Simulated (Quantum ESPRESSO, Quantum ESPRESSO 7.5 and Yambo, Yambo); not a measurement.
## LiTaO3 (R3c): G0W0 with Yambo, start to end

Aim: the G0W0 gap of LiTaO3 (R3c) on LDA, step by step.

Program: Quantum ESPRESSO 7.5 and Yambo 5.3.0. Level of theory: LDA and many-body steps on it, plane waves. Results are calculated unless marked as measured.

## 1. Starting point

The structure is trigonal, space group R3c (No. 161). Conventional cell: a = 5.154 Å, b = 5.154 Å, c = 13.783 Å, α = 90.00°, β = 90.00°, γ = 120.00°. Li has 6 O at 2.04 to 2.31 Å nearest. Nearest to Ta lie 6 O at 1.91 to 2.07 Å. O has 2 Ta at 1.91 to 2.07 Å and 2 Li at 2.04 to 2.31 Å nearest. Farther neighbours and most contacts between anions are not listed.

The cell and positions come from the Crystallography Open Database and are kept as given unless a step says otherwise. Spin-orbit coupling is left out unless a step names it.

## 2. Ground state

This step: Quantum ESPRESSO 7.5; DFT, LDA, plane waves, norm-conserving pseudopotentials.

The ground-state density comes first.

The input, pw.in:

```
&control
  calculation = 'scf'
  prefix = 'x'
  outdir = 'o'
  pseudo_dir = 'pseudo'
/
&system
  ibrav = 0
  nat = 10
  ntyp = 3
  ecutwfc = 72.0
  nbnd = 43
  force_symmorphic = .true.
/
&electrons
  conv_thr = 1e-10
  electron_maxstep = 80
  mixing_beta = 0.5
/
ATOMIC_SPECIES
  Li 6.94 Li.upf
  Ta 180.95 Ta.upf
  O 15.999 O.upf
CELL_PARAMETERS angstrom
  2.5770000000 1.4878316437 4.5943333333
  -2.5770000000 1.4878316437 4.5943333333
  -0.0000000000 -2.9756632874 4.5943333333
ATOMIC_POSITIONS crystal
  Li 0.2808000000 0.2808000000 0.2808000000
  Li 0.7808000000 0.7808000000 0.7808000000
  Ta 0.0009000000 0.0009000000 0.0009000000
  Ta 0.5009000000 0.5009000000 0.5009000000
  O 0.1192700000 0.3637000000 0.7264300000
  O 0.7264300000 0.1192700000 0.3637000000
  O 0.3637000000 0.7264300000 0.1192700000
  O 0.2264300000 0.8637000000 0.6192700000
  O 0.8637000000 0.6192700000 0.2264300000
  O 0.6192700000 0.2264300000 0.8637000000
K_POINTS automatic
  6 6 6 0 0 0
```

Launch:

```console
$ OMP_NUM_THREADS=1 mpirun -n 4 pw.x -nk 4 -in pw.in > pw.out
```

What it wrote:

```text
Program PWSCF v.7.5 starts

     This program is part of the open-source Quantum ESPRESSO suite
     for quantum simulation of materials; please cite
         "P. Giannozzi et al., J. Phys.:Condens. Matter 21 395502 (2009);
         "P. Giannozzi et al., J. Phys.:Condens. Matter 29 465901 (2017);
         "P. Giannozzi et al., J. Chem. Phys. 152 154105 (2020);
     in publications or presentations arising from this work. More details at
     Message from routine setup:
     using ibrav=0 with symmetry is DISCOURAGED, use correct ibrav instead

     G-vector sticks info

     bravais-lattice index     =            0
     lattice parameter (alat)  =      10.3440  a.u.
     unit-cell volume          =     713.2447 (a.u.)^3
     number of atoms/cell      =           10
     number of atomic types    =            3
     number of electrons       =        68.00
     number of Kohn-Sham states=           43
     kinetic-energy cutoff     =      72.0000  Ry
     charge density cutoff     =     288.0000  Ry
     scf convergence threshold =      1.0E-10
     mixing beta               =       0.5000
     number of iterations used =            8  plain     mixing
     Exchange-correlation= SLA  PW   NOGX NOGC
                           (   1   4   0   0   0   0   0)

     celldm(1)=  10.343980  celldm(2)=   0.000000  celldm(3)=   0.000000
     celldm(4)=   0.000000  celldm(5)=   0.000000  celldm(6)=   0.000000

     crystal axes: (cart. coord. in units of alat)
               a(1) = (   0.470788   0.271810   0.839332 )
               a(2) = (  -0.470788   0.271810   0.839332 )
               a(3) = (  -0.000000  -0.543619   0.839332 )

     reciprocal axes: (cart. coord. in units 2 pi/alat)
               b(1) = (  1.062049  0.613174  0.397141 )
               b(2) = ( -1.062049  0.613174  0.397141 )
               b(3) = (  0.000000 -1.226348  0.397141 )
     Pseudo is Norm-conserving, Zval =  3.0
     Generated using ONCVPSP code by D. R. Hamann
     Using radial grid of 1944 points,  4 beta functions with:
     Pseudo is Norm-conserving + core correction, Zval = 13.0
     Generated using ONCVPSP code by D. R. Hamann
     Using radial grid of 1432 points,  8 beta functions with:
     Pseudo is Norm-conserving + core correction, Zval =  6.0
     Generated using ONCVPSP code by D. R. Hamann
     Using radial grid of  926 points,  5 beta functions with:
     Li                3.00     6.94000     Li( 1.00)
     Ta               13.00   180.95000     Ta( 1.00)
     O                 6.00    15.99900     O ( 1.00)

      3 Sym. Ops. (no inversion) found

   Cartesian axes

     site n.     atom                  positions (alat units)
         1        Li     tau(   1) = (  -0.0000000   0.0000000   0.7070531  )
         2        Li     tau(   2) = (   0.0000000  -0.0000000   1.9660509  )
         3        Ta     tau(   3) = (  -0.0000000  -0.0000000   0.0022662  )
         4        Ta     tau(   4) = (  -0.0000000  -0.0000000   1.2612639  )
         5        O      tau(   5) = (  -0.1150748  -0.2636255   1.0150879  )
         6        O      tau(   6) = (   0.2858438   0.0321551   1.0150879  )
         7        O      tau(   7) = (  -0.1707690   0.2314704   1.0150879  )
         8        O      tau(   8) = (  -0.3000192  -0.0403393   1.4347538  )
         9        O      tau(   9) = (   0.1150748   0.2799939   1.4347538  )
        10        O      tau(  10) = (   0.1849445  -0.2396546   1.4347538  )

     number of k points=    40
                       cart. coord. in units 2pi/alat
        k(    1) = (   0.0000000   0.0000000   0.0000000), wk =   0.0092593
        k(    2) = (   0.0000000  -0.2043914   0.0661902), wk =   0.0555556
        k(    3) = (   0.0000000  -0.4087827   0.1323804), wk =   0.0555556
        k(    4) = (   0.0000000   0.6131741  -0.1985707), wk =   0.0277778
        k(    5) = (  -0.1770081  -0.1021957   0.1323804), wk =   0.0555556
        k(    6) = (  -0.1770081  -0.3065870   0.1985707), wk =   0.0555556
        k(    7) = (  -0.1770081   0.7153697  -0.1323804), wk =   0.0555556
        k(    8) = (  -0.1770081   0.5109784  -0.0661902), wk =   0.0555556
        k(    9) = (  -0.1770081   0.3065870   0.0000000), wk =   0.0555556
        k(   10) = (  -0.3540162  -0.2043914   0.2647609), wk =   0.0555556
     [... 28 further rows ...]
        k(   39) = (  -0.1770081  -0.5109784  -0.1323804), wk =   0.0555556
        k(   40) = (   0.7080324  -0.2043914   0.2647609), wk =   0.0555556

     Dense  grid:    58865 G-vectors     FFT dimensions: (  60,  60,  60)

     Initial potential from superposition of free atoms

     starting charge      67.9892, renormalised to      68.0000
     Starting wfcs are   48 randomized atomic wfcs

     per-process dynamical memory:   107.9 Mb

     Self-consistent Calculation

     iteration #  1     ecut=    72.00 Ry     beta= 0.50

     total energy              =    -487.16219217 Ry
     estimated scf accuracy    <       3.15421678 Ry

     iteration #  2     ecut=    72.00 Ry     beta= 0.50

     total energy              =    -487.99710891 Ry
     estimated scf accuracy    <       1.64460736 Ry

     iteration #  3     ecut=    72.00 Ry     beta= 0.50

     total energy              =    -488.32246613 Ry
     estimated scf accuracy    <       0.03505159 Ry

     iteration #  4     ecut=    72.00 Ry     beta= 0.50

     total energy              =    -488.32793707 Ry
     estimated scf accuracy    <       0.00777842 Ry

     iteration #  5     ecut=    72.00 Ry     beta= 0.50

     total energy              =    -488.32929706 Ry
     estimated scf accuracy    <       0.00143480 Ry

     iteration #  6     ecut=    72.00 Ry     beta= 0.50

     total energy              =    -488.32941781 Ry
     estimated scf accuracy    <       0.00010471 Ry

     iteration #  7     ecut=    72.00 Ry     beta= 0.50

     total energy              =    -488.32945135 Ry
     estimated scf accuracy    <       0.00003569 Ry

     iteration #  8     ecut=    72.00 Ry     beta= 0.50

     total energy              =    -488.32944397 Ry
     estimated scf accuracy    <       0.00002172 Ry

     iteration #  9     ecut=    72.00 Ry     beta= 0.50

     total energy              =    -488.32944795 Ry
     estimated scf accuracy    <       0.00000009 Ry

     iteration # 10     ecut=    72.00 Ry     beta= 0.50

     total energy              =    -488.32944809 Ry
     estimated scf accuracy    <       0.00000030 Ry

     iteration # 11     ecut=    72.00 Ry     beta= 0.50

     total energy              =    -488.32944803 Ry
     estimated scf accuracy    <       0.00000015 Ry

     iteration # 12     ecut=    72.00 Ry     beta= 0.50

     total energy              =    -488.32944806 Ry
     estimated scf accuracy    <          3.2E-10 Ry

     iteration # 13     ecut=    72.00 Ry     beta= 0.50

     total energy              =    -488.32944806 Ry
     estimated scf accuracy    <          3.1E-10 Ry

     iteration # 14     ecut=    72.00 Ry     beta= 0.50

     End of self-consistent calculation

          k = 0.0000 0.0000 0.0000 (  7325 PWs)   bands (ev):

   -59.6502 -59.6456 -34.2618 -34.2586 -26.3178 -26.3178 -26.2823 -26.2060
   -26.2060 -26.1505  -9.8694  -8.9269  -8.9269  -7.9242  -7.7665  -7.7665
     2.4064   2.5003   2.5003   2.8406   2.8406   3.1263   4.8557   4.8557
     5.0335   5.8805   6.4209   6.5175   6.5175   6.7090   6.7090   6.8147
     7.1769   7.1769  10.9939  10.9939  11.3435  13.0768  13.0768  13.6173
    14.0520  16.1765  16.1765

          k = 0.0000-0.2044 0.0662 (  7339 PWs)   bands (ev):

   -59.6498 -59.6459 -34.2616 -34.2588 -26.3113 -26.3106 -26.2734 -26.2143
   -26.2138 -26.1593  -9.7480  -8.8657  -8.8622  -8.0172  -7.9013  -7.8594
     2.4725   2.6133   2.6726   2.9320   3.0485   3.3432   4.5871   4.7446
     4.8006   5.8190   6.1908   6.2818   6.4705   6.6428   6.8117   6.8706
     7.0512   7.1191  11.1279  11.1506  11.4949  13.0863  13.1667  13.4015
    14.4375  16.0322  16.2009

          k = 0.0000-0.4088 0.1324 (  7343 PWs)   bands (ev):

   -59.6490 -59.6467 -34.2611 -34.2594 -26.2926 -26.2907 -26.2492 -26.2363
   -26.2348 -26.1834  -9.4075  -8.7057  -8.6831  -8.3551  -8.1517  -8.0956
     2.7412   2.8927   3.0134   3.3575   3.5759   3.8006   4.0259   4.3093
     4.4440   5.2881   5.5267   5.7404   6.5874   6.7217   6.7686   6.8608
     6.9926   7.0966  11.4268  11.5526  12.0040  12.7294  13.0419  13.0707
    15.3245  15.9808  16.5592

          k = 0.0000 0.6132-0.1986 (  7372 PWs)   bands (ev):

     [... further k-points ...]

     highest occupied, lowest unoccupied level (ev):     7.1978   10.9939

!    total energy              =    -488.32944806 Ry
     estimated scf accuracy    <          6.2E-12 Ry

     The total energy is the sum of the following terms:
     one-electron contribution =    -148.09471872 Ry
     hartree contribution      =     104.04323129 Ry
     xc contribution           =    -114.67880576 Ry
     ewald contribution        =    -329.59915487 Ry

     convergence has been achieved in  14 iterations

     XML data file, charge density, pseudopotentials, collected wavefunctions

=------------------------------------------------------------------------------=
   JOB DONE.
=------------------------------------------------------------------------------=
```

Wall time 1.7 min (4 MPI ranks of Arm Neoverse V1, shared host); peak memory 0.64 GiB; 6.9 min of CPU time.

This step gave:

```
total energy               : -6644.0606 eV
gap                        : 3.796 eV
k of the valence top       : 0.1667, 0.1667, 0.1667
k of the conduction bottom : 0, 0, 0
least direct gap           : 3.817 eV
```

The gap is indirect, with the least direct gap 0.02 eV higher.

(Continued in part 2 of 3.)

[Paths, hosts, dates, memory and timing lines, banners, echoed tables and standing remarks are left out of the program output.]

[Logs are printed without paths, hosts, clocks, repeated set-up lines and the standing remarks that a program may print on its own settings, such as how far it seeks lower states.]

[Runs of the session that timed out or met a known fault of the program may be left out.]

[Hosts, paths, dates, database ids (printed as entryN), source tags and the programs' standing remarks are cut or masked in the printed files.]
